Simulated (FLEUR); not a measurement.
# Mn3InC: which magnetic order is lowest, part 3 of 3

Aim: find out whether Mn3InC carries moments, and which collinear order costs least.

FLEUR MaX-R8.1; PBE; all-electron FLAPW, Dirac cores, scalar-relativistic bands.

So far. Step 2 (Run 1 (ferro +++)): After 34 cycles the largest moment stands at 2.08 μB.

## Step 6: Start 5: antiferro q=(0,1/2,1/2) +-+-+-

Reversing part of the moments tests the sign of the couplings between them.

This order needs a doubled cell of 10 atoms. The mesh is halved along the doubled vector, so that both cells sample the same points. The k list default-1 (kpts.xml, not shown) is a Γ-centred 8×4×8 mesh.

inp.xml reads:

```
<?xml version="1.0" encoding="UTF-8" standalone="no"?>
<fleurInput fleurInputVersion="0.39">
   <comment>
      Mn3InC
   </comment>
   <calculationSetup>
      <cutoffs Kmax="4.4" Gmax="13.2" GmaxXC="13.2" numbands="0"/>
      <scfLoop itmax="90" minDistance="0.00002" maxIterBroyd="15" imix="Anderson" alpha="0.05" precondParam="0.0" spinf="2.0" sdNocoIR="T"/>
      <coreElectrons ctail="T" frcor="F" kcrel="0" coretail_lmax="0"/>
      <xcFunctional name="pbe" relativisticCorrections="F"/>
      <magnetism jspins="2"/>
      <soc l_soc="F" theta="0.0" phi="0.0" spav="F"/>
      <expertModes spex="0" secvar="F"/>
      <geometryOptimization l_f="F" forcealpha="1.0" forcemix="BFGS" epsdisp="0.00001" epsforce="0.00001"/>
      <ldaU l_linMix="F" mixParam="0.05" spinf="1.0"/>
   </calculationSetup>
   <cell>
      <bzIntegration valenceElectrons="124.0" mode="hist" fermiSmearingEnergy="0.00183747">
         <kPointListSelection listName="default-1"/>
         <xi:include xmlns:xi="http://www.w3.org/2001/XInclude" href="kpts.xml"> </xi:include>
      </bzIntegration>
      <xi:include xmlns:xi="http://www.w3.org/2001/XInclude" href="sym.xml"> </xi:include>
      <bulkLattice scale="1.0">
         <bravaisMatrix>
            <row-1>    7.4618954077936586     0.0000000000000000     0.0000000000000000</row-1>
            <row-2>    0.0000000000000000    14.9237908155873171     0.0000000000000000</row-2>
            <row-3>    0.0000000000000000     7.4618954077936586     7.4618954077936586</row-3>
         </bravaisMatrix>
      </bulkLattice>
   </cell>
   <atomSpecies>
      <species name="Manganese 3.502" element="Mn" atomicNumber="25">
         <mtSphere radius="2.32" gridPoints="767" logIncrement="0.016"/>
         <atomicCutoffs lmax="8" lnonsphr="6"/>
         <electronConfig flipSpins="F">
            <coreConfig>(1s1/2) (2s1/2) (2p1/2) (2p3/2)</coreConfig>
            <valenceConfig>(3s1/2) (3p1/2) (3p3/2) (4s1/2) (3d3/2) (3d5/2)</valenceConfig>
            <stateOccupation state="(3d3/2)" spinUp="1.251" spinDown="0.749"/>
            <stateOccupation state="(3d5/2)" spinUp="3.0" spinDown="0.0"/>
         </electronConfig>
         <energyParameters s="4" p="4" d="3" f="4"/>
         <lo type="SCLO" l="0" n="3" eDeriv="0"/>
         <lo type="SCLO" l="1" n="3" eDeriv="0"/>
      </species>
      <species name="Manganese -3.502" element="Mn" atomicNumber="25">
         <mtSphere radius="2.32" gridPoints="767" logIncrement="0.016"/>
         <atomicCutoffs lmax="8" lnonsphr="6"/>
         <electronConfig flipSpins="F">
            <coreConfig>(1s1/2) (2s1/2) (2p1/2) (2p3/2)</coreConfig>
            <valenceConfig>(3s1/2) (3p1/2) (3p3/2) (4s1/2) (3d3/2) (3d5/2)</valenceConfig>
            <stateOccupation state="(3d3/2)" spinUp="0.749" spinDown="1.251"/>
            <stateOccupation state="(3d5/2)" spinUp="0.0" spinDown="3.0"/>
         </electronConfig>
         <energyParameters s="4" p="4" d="3" f="4"/>
         <lo type="SCLO" l="0" n="3" eDeriv="0"/>
         <lo type="SCLO" l="1" n="3" eDeriv="0"/>
      </species>
      <species name="Indium (In)" element="In" atomicNumber="49">
         <mtSphere radius="2.8" gridPoints="925" logIncrement="0.014"/>
         <atomicCutoffs lmax="10" lnonsphr="8"/>
         <electronConfig flipSpins="F">
            <coreConfig>(1s1/2) (2s1/2) (2p1/2) (2p3/2) (3s1/2) (3p1/2) (3p3/2) (4s1/2) (3d3/2) (3d5/2) (4p1/2) (4p3/2)</coreConfig>
            <valenceConfig>(5s1/2) (4d3/2) (4d5/2) (5p1/2) (5p3/2)</valenceConfig>
            <stateOccupation state="(5p1/2)" spinUp="0.166667" spinDown="0.166667"/>
            <stateOccupation state="(5p3/2)" spinUp="0.333333" spinDown="0.333333"/>
         </electronConfig>
         <energyParameters s="5" p="5" d="5" f="4"/>
         <lo type="SCLO" l="2" n="4" eDeriv="0"/>
      </species>
      <species name="Carbon (C)" element="C" atomicNumber="6">
         <mtSphere radius="1.31" gridPoints="433" logIncrement="0.023"/>
         <atomicCutoffs lmax="6" lnonsphr="4"/>
         <electronConfig flipSpins="F">
            <coreConfig>(1s1/2)</coreConfig>
            <valenceConfig>(2s1/2) (2p1/2) (2p3/2)</valenceConfig>
            <stateOccupation state="(2p1/2)" spinUp="0.333333" spinDown="0.333333"/>
            <stateOccupation state="(2p3/2)" spinUp="0.666667" spinDown="0.666667"/>
         </electronConfig>
         <energyParameters s="2" p="2" d="3" f="4"/>
      </species>
   </atomSpecies>
   <atomGroups>
      <atomGroup species="Manganese 3.502">
         <relPos label="                   1">1.000/2.000 .0000000000 .0000000000</relPos>
         <force calculate="T" relaxXYZ="TTT"/>
      </atomGroup>
      <atomGroup species="Manganese -3.502">
         <relPos label="                   2">1.000/2.000 1.000/2.000 .0000000000</relPos>
         <force calculate="T" relaxXYZ="TTT"/>
      </atomGroup>
      <atomGroup species="Manganese 3.502">
         <relPos label="                   3">.0000000000 -1.000/4.000 1.000/2.000</relPos>
         <force calculate="T" relaxXYZ="TTT"/>
      </atomGroup>
      <atomGroup species="Manganese -3.502">
         <relPos label="                   4">.0000000000 1.000/4.000 1.000/2.000</relPos>
         <force calculate="T" relaxXYZ="TTT"/>
      </atomGroup>
      <atomGroup species="Manganese 3.502">
         <relPos label="                   5">.0000000000 1.000/4.000 .0000000000</relPos>
         <force calculate="T" relaxXYZ="TTT"/>
      </atomGroup>
      <atomGroup species="Manganese -3.502">
         <relPos label="                   6">.0000000000 -1.000/4.000 .0000000000</relPos>
         <force calculate="T" relaxXYZ="TTT"/>
      </atomGroup>
      <atomGroup species="Indium (In)">
         <relPos label="                   7">1.000/2.000 .0000000000 1.000/2.000</relPos>
         <force calculate="T" relaxXYZ="TTT"/>
      </atomGroup>
      <atomGroup species="Indium (In)">
         <relPos label="                   8">1.000/2.000 1.000/2.000 1.000/2.000</relPos>
         <force calculate="T" relaxXYZ="TTT"/>
      </atomGroup>
      <atomGroup species="Carbon (C)">
         <relPos label="                   9">.0000000000 .0000000000 .0000000000</relPos>
         <force calculate="T" relaxXYZ="TTT"/>
      </atomGroup>
      <atomGroup species="Carbon (C)">
         <relPos label="                  10">.0000000000 1.000/2.000 .0000000000</relPos>
         <force calculate="T" relaxXYZ="TTT"/>
      </atomGroup>
   </atomGroups>
   <output dos="F" band="F" slice="F">
      <bandDOS minEnergy="-.5*Htr" maxEnergy="0.5*Htr" sigma="0.015" storeEVData="T"/>
      <plotting iplot="0" polar="F">
         <plot TwoD="T" vec1="  1.0  0.0  0.0" vec2="  0.0  1.0  0.0" vec3="  0.0  0.0  1.0" zero="  0.0  0.0  0.0" file="plot"/>
      </plotting>
      <moessbauerParams electricFieldGradient="F" isomerShift="F" coreHyperfine="F" valenceHyperfine="F"/>
   </output>
</fleurInput>
```

crystal.txt reads:

```
Mn3InC
&input film=F cartesian=F /
3.94866500000  0.00000000000  0.00000000000
0.00000000000  7.89733000000  0.00000000000
0.00000000000  3.94866500000  3.94866500000
1.8897261246
1.0 1.0 1.0

10
25 0.50000000000  0.00000000000  0.00000000000 : 3.502
25 0.50000000000  0.50000000000  0.00000000000 : -3.502
25 0.00000000000  0.75000000000  0.50000000000 : 3.502
25 0.00000000000  0.25000000000  0.50000000000 : -3.502
25 0.00000000000  0.25000000000  0.00000000000 : 3.502
25 0.00000000000  0.75000000000  0.00000000000 : -3.502
49 0.50000000000  0.00000000000  0.50000000000
49 0.50000000000  0.50000000000  0.50000000000
6 0.00000000000  0.00000000000  0.00000000000
6 0.00000000000  0.50000000000  0.00000000000

&kpt div1=8 div2=4 div3=8 gamma=T /
```

On the command line:

```bash
> OMP_NUM_THREADS=1 inpgen -f crystal.txt > inpgen.log  # inp.xml is then edited as shown
> OMP_NUM_THREADS=1 mpirun -n 8 fleur_MPI > fleur.log
```

Log:

```text
[banner, memory and clock lines left out]
Welcome to FLEUR        (www.flapw.de)
      MaX-Release 8.1          (www.max-centre.eu)

 ========== k-point set info ==========
 Selected k-point list: default-1
 k-point list type: mesh
 0 x 0 x 0
 Number of k points: 96

 [... set-up left out ...]
 Iteration:     1   Distance:      20.96054833 me/bohr^3
Nuclear radius smaller than smallest radial mesh point for atom type 9 -- skipping its core isomer shift
Nuclear radius smaller than smallest radial mesh point for atom type 10 -- skipping its core isomer shift
[...]
<FermiEnergy value="0.4395565118" units="Htr"/>
         [... left out ...]
         <magneticMomentsInMTSpheres units="muBohr">
            <globalMagMoment atomType="1" vec="0.00000   0.00000   2.57819"/>
            <globalMagMoment atomType="2" vec="0.00000   0.00000  -2.57819"/>
            <globalMagMoment atomType="3" vec="0.00000   0.00000   2.17607"/>
            <globalMagMoment atomType="4" vec="0.00000   0.00000  -2.17608"/>
            <globalMagMoment atomType="5" vec="0.00000   0.00000   2.17607"/>
            <globalMagMoment atomType="6" vec="0.00000   0.00000  -2.17607"/>
            <globalMagMoment atomType="7" vec="0.00000   0.00000   0.00675"/>
[... rest left out ...]
```

The run was cut off at its time limit.

After 10 cycles the density distance stands at 2.5 me/bohr³, above the threshold of 2e-05.

## Step 7: Run 6 (ferri ++-)

An opposed order shows whether neighbours prefer unlike signs.

The k list default-1 (kpts.xml, not shown) is a Γ-centred 8×8×8 mesh.

inp.xml: that of step 6 with these lines changed.

```diff
@@ -17,3 +17,3 @@
    <cell>
-      <bzIntegration valenceElectrons="124.0" mode="hist" fermiSmearingEnergy="0.00183747">
+      <bzIntegration valenceElectrons="62.0" mode="hist" fermiSmearingEnergy="0.00183747">
          <kPointListSelection listName="default-1"/>
@@ -25,4 +25,4 @@
             <row-1>    7.4618954077936586     0.0000000000000000     0.0000000000000000</row-1>
-            <row-2>    0.0000000000000000    14.9237908155873171     0.0000000000000000</row-2>
-            <row-3>    0.0000000000000000     7.4618954077936586     7.4618954077936586</row-3>
+            <row-2>    0.0000000000000000     7.4618954077936586     0.0000000000000000</row-2>
+            <row-3>    0.0000000000000000     0.0000000000000000     7.4618954077936586</row-3>
          </bravaisMatrix>
@@ -84,2 +84,3 @@
          <relPos label="                   1">1.000/2.000 .0000000000 .0000000000</relPos>
+         <relPos label="                   2">.0000000000 .0000000000 1.000/2.000</relPos>
          <force calculate="T" relaxXYZ="TTT"/>
@@ -87,19 +88,3 @@
       <atomGroup species="Manganese -3.502">
-         <relPos label="                   2">1.000/2.000 1.000/2.000 .0000000000</relPos>
-         <force calculate="T" relaxXYZ="TTT"/>
-      </atomGroup>
-      <atomGroup species="Manganese 3.502">
-         <relPos label="                   3">.0000000000 -1.000/4.000 1.000/2.000</relPos>
-         <force calculate="T" relaxXYZ="TTT"/>
-      </atomGroup>
-      <atomGroup species="Manganese -3.502">
-         <relPos label="                   4">.0000000000 1.000/4.000 1.000/2.000</relPos>
-         <force calculate="T" relaxXYZ="TTT"/>
-      </atomGroup>
-      <atomGroup species="Manganese 3.502">
-         <relPos label="                   5">.0000000000 1.000/4.000 .0000000000</relPos>
-         <force calculate="T" relaxXYZ="TTT"/>
-      </atomGroup>
-      <atomGroup species="Manganese -3.502">
-         <relPos label="                   6">.0000000000 -1.000/4.000 .0000000000</relPos>
+         <relPos label="                   3">.0000000000 1.000/2.000 .0000000000</relPos>
          <force calculate="T" relaxXYZ="TTT"/>
@@ -107,7 +92,3 @@
       <atomGroup species="Indium (In)">
-         <relPos label="                   7">1.000/2.000 .0000000000 1.000/2.000</relPos>
-         <force calculate="T" relaxXYZ="TTT"/>
-      </atomGroup>
-      <atomGroup species="Indium (In)">
-         <relPos label="                   8">1.000/2.000 1.000/2.000 1.000/2.000</relPos>
+         <relPos label="                   4">1.000/2.000 1.000/2.000 1.000/2.000</relPos>
          <force calculate="T" relaxXYZ="TTT"/>
@@ -115,7 +96,3 @@
       <atomGroup species="Carbon (C)">
-         <relPos label="                   9">.0000000000 .0000000000 .0000000000</relPos>
-         <force calculate="T" relaxXYZ="TTT"/>
-      </atomGroup>
-      <atomGroup species="Carbon (C)">
-         <relPos label="                  10">.0000000000 1.000/2.000 .0000000000</relPos>
+         <relPos label="                   5">.0000000000 .0000000000 .0000000000</relPos>
          <force calculate="T" relaxXYZ="TTT"/>
```

crystal.txt reads:

```
Mn3InC
&input film=F cartesian=F /
3.94866500000  0.00000000000  0.00000000000
0.00000000000  3.94866500000  0.00000000000
0.00000000000  0.00000000000  3.94866500000
1.8897261246
1.0 1.0 1.0

5
25 0.50000000000  0.00000000000  0.00000000000 : 3.502
25 0.00000000000  0.00000000000  0.50000000000 : 3.502
25 0.00000000000  0.50000000000  0.00000000000 : -3.502
49 0.50000000000  0.50000000000  0.50000000000
6 0.00000000000  0.00000000000  0.00000000000

&kpt div1=8 div2=8 div3=8 gamma=T /
```

Log:

```text
[banner, memory and clock lines left out]
Welcome to FLEUR        (www.flapw.de)
      MaX-Release 8.1          (www.max-centre.eu)

 ========== k-point set info ==========
 Selected k-point list: default-1
 k-point list type: mesh
 0 x 0 x 0
 Number of k points: 80

 [... set-up left out ...]
 Iteration:     1   Distance:      21.55548271 me/bohr^3
Nuclear radius smaller than smallest radial mesh point for atom type 4 -- skipping its core isomer shift
 Iteration:     2   Distance:      18.02744091 me/bohr^3
[...]
<sumOfEigenvalues value="    -5558.6021860158">
               <coreElectrons value="-5527.4707987277"/>
               <valenceElectrons value="-31.1313872881"/>
            </sumOfEigenvalues>
         [... left out ...]
            <freeEnergy value="-9397.3707065562"/>
            <extrapolationTo0K value="-9397.3700689294"/>
         </totalEnergy>
         <densityConvergence units="me/bohr^3">
            <chargeDensity spin="1" distance="0.0000081425"/>
            <chargeDensity spin="2" distance="0.0000112760"/>
            <overallChargeDensity distance="0.0000142185"/>
            <spinDensity distance="0.0000135917"/>
         </densityConvergence>
      </iteration>
```

Read from the output:

```yaml
free_energy: -255715.4840 eV
program_s_band_gap_on_this_mesh_in_a_metal_only_a_level_spacing: 0.003606 eV
magnetization: 0.6118 μB
final_state: ferrimagnetic
largest_moment: 2.502 μB
```

It lies 35.7 meV a seeded atom over the first start, and its largest moment is 2.50 μB against 2.08 μB.

## Step 8: Run 7 (no spin polarisation)

A spinless run gives the zero against which the gain from the moments is read.

inp.xml: that of step 7 with these lines changed.

```diff
@@ -10,3 +10,3 @@
       <xcFunctional name="pbe" relativisticCorrections="F"/>
-      <magnetism jspins="2"/>
+      <magnetism jspins="1"/>
       <soc l_soc="F" theta="0.0" phi="0.0" spav="F"/>
@@ -31,3 +31,3 @@
    <atomSpecies>
-      <species name="Manganese 3.502" element="Mn" atomicNumber="25">
+      <species name="Manganese (Mn)" element="Mn" atomicNumber="25">
          <mtSphere radius="2.32" gridPoints="767" logIncrement="0.016"/>
@@ -37,17 +37,4 @@
             <valenceConfig>(3s1/2) (3p1/2) (3p3/2) (4s1/2) (3d3/2) (3d5/2)</valenceConfig>
-            <stateOccupation state="(3d3/2)" spinUp="1.251" spinDown="0.749"/>
-            <stateOccupation state="(3d5/2)" spinUp="3.0" spinDown="0.0"/>
-         </electronConfig>
-         <energyParameters s="4" p="4" d="3" f="4"/>
-         <lo type="SCLO" l="0" n="3" eDeriv="0"/>
-         <lo type="SCLO" l="1" n="3" eDeriv="0"/>
-      </species>
-      <species name="Manganese -3.502" element="Mn" atomicNumber="25">
-         <mtSphere radius="2.32" gridPoints="767" logIncrement="0.016"/>
-         <atomicCutoffs lmax="8" lnonsphr="6"/>
-         <electronConfig flipSpins="F">
-            <coreConfig>(1s1/2) (2s1/2) (2p1/2) (2p3/2)</coreConfig>
-            <valenceConfig>(3s1/2) (3p1/2) (3p3/2) (4s1/2) (3d3/2) (3d5/2)</valenceConfig>
-            <stateOccupation state="(3d3/2)" spinUp="0.749" spinDown="1.251"/>
-            <stateOccupation state="(3d5/2)" spinUp="0.0" spinDown="3.0"/>
+            <stateOccupation state="(3d3/2)" spinUp="1.000000" spinDown="1.000000"/>
+            <stateOccupation state="(3d5/2)" spinUp="1.500000" spinDown="1.500000"/>
          </electronConfig>
@@ -82,8 +69,5 @@
    <atomGroups>
-      <atomGroup species="Manganese 3.502">
+      <atomGroup species="Manganese (Mn)">
          <relPos label="                   1">1.000/2.000 .0000000000 .0000000000</relPos>
          <relPos label="                   2">.0000000000 .0000000000 1.000/2.000</relPos>
-         <force calculate="T" relaxXYZ="TTT"/>
-      </atomGroup>
-      <atomGroup species="Manganese -3.502">
          <relPos label="                   3">.0000000000 1.000/2.000 .0000000000</relPos>
```

crystal.txt reads:

```
Mn3InC
&input film=F cartesian=F /
3.94866500000  0.00000000000  0.00000000000
0.00000000000  3.94866500000  0.00000000000
0.00000000000  0.00000000000  3.94866500000
1.8897261246
1.0 1.0 1.0

5
25 0.50000000000  0.00000000000  0.00000000000
25 0.00000000000  0.00000000000  0.50000000000
25 0.00000000000  0.50000000000  0.00000000000
49 0.50000000000  0.50000000000  0.50000000000
6 0.00000000000  0.00000000000  0.00000000000

&kpt div1=8 div2=8 div3=8 gamma=T /
```

Log:

```text
[banner, memory and clock lines left out]
Welcome to FLEUR        (www.flapw.de)
      MaX-Release 8.1          (www.max-centre.eu)

 ========== k-point set info ==========
 Selected k-point list: default-1
 k-point list type: mesh
 0 x 0 x 0
 Number of k points: 40

 [... set-up left out ...]
 Iteration:     1   Distance:      20.74704070 me/bohr^3
Nuclear radius smaller than smallest radial mesh point for atom type 3 -- skipping its core isomer shift
 Iteration:     2   Distance:      17.55576558 me/bohr^3
[...]
<FermiEnergy value="0.4225988140" units="Htr"/>
         [... left out ...]
         <totalEnergy value="    -9397.3441128966" units="Htr">
            <sumOfEigenvalues value="    -5559.3041668596">
               <coreElectrons value="-5527.9609672526"/>
               <valenceElectrons value="-31.3431996069"/>
            </sumOfEigenvalues>
         [... left out ...]
            <freeEnergy value="-9397.3476078834"/>
            <extrapolationTo0K value="-9397.3458603900"/>
         </totalEnergy>
         <densityConvergence units="me/bohr^3">
            <chargeDensity spin="1" distance="0.0000171977"/>
         </densityConvergence>
      </iteration>
```

Read from the output:

* free energy: -255714.8554 eV
* program's band gap on this mesh (in a metal only a level spacing): 0.005783 eV
* final state: non-magnetic (no spin polarisation)

It lies 245 meV a seeded atom over the first start.

## Step 9: Energies of the orders

Free energies are divided by the number of seeded atoms, so that cells of unlike size compare. Wavevectors q in the names are fractions of the primitive cell's reciprocal vectors.

Orders:

```csv
start,final state,typed order kept,energy over the lowest (meV a seeded atom),largest sphere moment (μB),net moment (μB a primitive cell),mesh matched
ferro +++,"ferromagnetic, with opposed induced moments",yes,0,2.082,5.989,yes
ferri ++-,ferrimagnetic,yes,35.69,2.502,0.6118,yes
no spin polarisation,non-magnetic,-,245.2,0,0,yes
```

## Step 10: Outcome

```
lowest state found                 : ferromagnetic (typed ferro +++)
largest site spin moment           : 2.08 μB
next finished state                : ferrimagnetic, 35.7 meV a seeded atom higher
energy gained by spin polarisation : 245 meV a seeded atom
```

**Reading.** The lowest state found is ferromagnetic, reached from the start ferro +++, with moments up to 2.08 μB. The next finished state costs 36 meV a seeded atom. Forming the largest moments gains far more than ordering them, so they should outlast the ordering temperature. 4 starts gave no converged result and are missing from the ranking; a lower order may hide there. Only 7 starts were tried; other patterns of signs, canted and longer-period orders were not.

[Logs and program files are shortened in this print: banners, set-up blocks, solver, clock and traceback lines can be left out without a mark of their own.]

[Logs are printed without paths, hosts, clocks, repeated set-up lines and the standing remarks that a program may print on its own settings, such as how far it seeks lower states.]

[Hosts, paths, dates, database ids (printed as entryN), source tags and the programs' standing remarks are cut or masked in the printed files.]

[Where a cell is said to come from a database of computed structures, the database is the Materials Project.]
